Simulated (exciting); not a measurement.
Consider LuCuS2, space group P3m1.

```
Lu Cu S
1.0
     3.82995    0.00000    0.00000
    -1.91498    3.31684    0.00000
     0.00000    0.00000    6.06581
Lu Cu S
1 1 2
Direct
  0.33333 0.66667 0.00287
  0.66667 0.33333 0.39768
  0.00000 0.00000 0.26903
  0.66667 0.33333 0.77343
```

Absorber: atom 4, with 1 Cu at 2.28 Å and 3 Lu at 2.61 Å (distorted tetrahedral, site symmetry 3m). Method: exciting, all-electron LAPW+lo, LDA, exchange and screened direct term (singlet BSE), 5×5×2 shifted k points, 33 conduction bands, |G+q| up to 3 bohr⁻¹, full RPA screening with nempty = 59, Lorentzian half width 0.45 eV.

Question: Predict the S K near-edge structure at this level.

Bound core exciton? Undecided on this mesh: the first bright state (over 5 % of the brightest) lies at -0.33 eV from the Kohn–Sham onset. Maxima (height): 2.5 eV (1.00), 5.4 eV (0.82) and 13.8 eV (0.36).

Energy from the Kohn–Sham onset, core level to the lowest empty state found on the meshes used; Im ε in relative units:

| E (eV) | Im ε |
| --- | --- |
| -3.5 | 0.03 |
| -3.0 | 0.03 |
| -2.5 | 0.04 |
| -2.0 | 0.05 |
| -1.5 | 0.07 |
| -1.0 | 0.12 |
| -0.5 | 0.24 |
| 0.0 | 0.39 |
| 0.5 | 0.49 |
| 1.0 | 0.61 |
| 1.5 | 0.72 |
| 2.0 | 0.84 |
| 2.5 | 1.00 |
| 3.0 | 0.93 |
| 3.5 | 0.85 |
| 4.0 | 0.66 |
| 4.5 | 0.56 |
| 5.0 | 0.71 |
| 5.5 | 0.81 |
| 6.0 | 0.72 |
| 6.5 | 0.66 |
| 7.0 | 0.59 |
| 7.5 | 0.55 |
| 8.0 | 0.51 |
| 8.5 | 0.44 |
| 9.0 | 0.39 |
| 9.5 | 0.34 |
| 10.0 | 0.31 |
| 10.5 | 0.29 |
| 11.0 | 0.29 |
| 11.5 | 0.29 |
| 12.0 | 0.26 |
| 12.5 | 0.25 |
| 13.0 | 0.33 |
| 13.5 | 0.35 |
| 14.0 | 0.36 |
| 14.5 | 0.32 |
| 15.0 | 0.31 |
| 15.5 | 0.30 |
| 16.0 | 0.31 |
| 16.5 | 0.30 |
| 17.0 | 0.29 |
| 17.5 | 0.27 |
| 18.0 | 0.22 |
| 18.5 | 0.20 |
| 19.0 | 0.19 |
| 19.5 | 0.17 |
| 20.0 | 0.17 |

With 50 k points the binding energies are rough, and fine structure above the first lines is partly noise of the mesh. The kernel cutoff is low for a compact core orbital, so the effect of exchange is a lower bound. The zero comes from the unshifted 5×5×2 ground-state mesh; it is exact only where the band minimum lies on that mesh. The Kohn–Sham onset, 2391 eV, is no photon energy (tabulated edge of the element: 2472 eV): the scale needs a rigid shift. No quasiparticle correction widens the gap or stretches the bands. Vibrations and energy-dependent lifetimes are left out. The structure is a Materials Project entry, computed there, and may be a hypothetical form.

Measured cost of this study's runs, whether or not they are used above (exciting, LDA, LAPW, LuCuS2, 4 atoms, k-mesh 5×5×2), all on 2 MPI ranks of Arm Neoverse V1, shared host:

| run | empty bands | runs | wall time |
| --- | --- | --- | --- |
| SCF | – | 2 | 66 to 74 s each |
| core-level BSE | 33 | 1 | 34 min |

Each time is that of one step. Some steps read the files of earlier runs, which need not all be listed here.

[Banner, clock and machine lines of the logs are left out without a mark of their own.]

[Logs are printed without paths, hosts, clocks, repeated set-up lines and the standing remarks that a program may print on its own settings, such as how far it seeks lower states.]

[Hosts, paths, dates, database ids (printed as entryN), source tags and the programs' standing remarks are cut or masked in the printed files.]
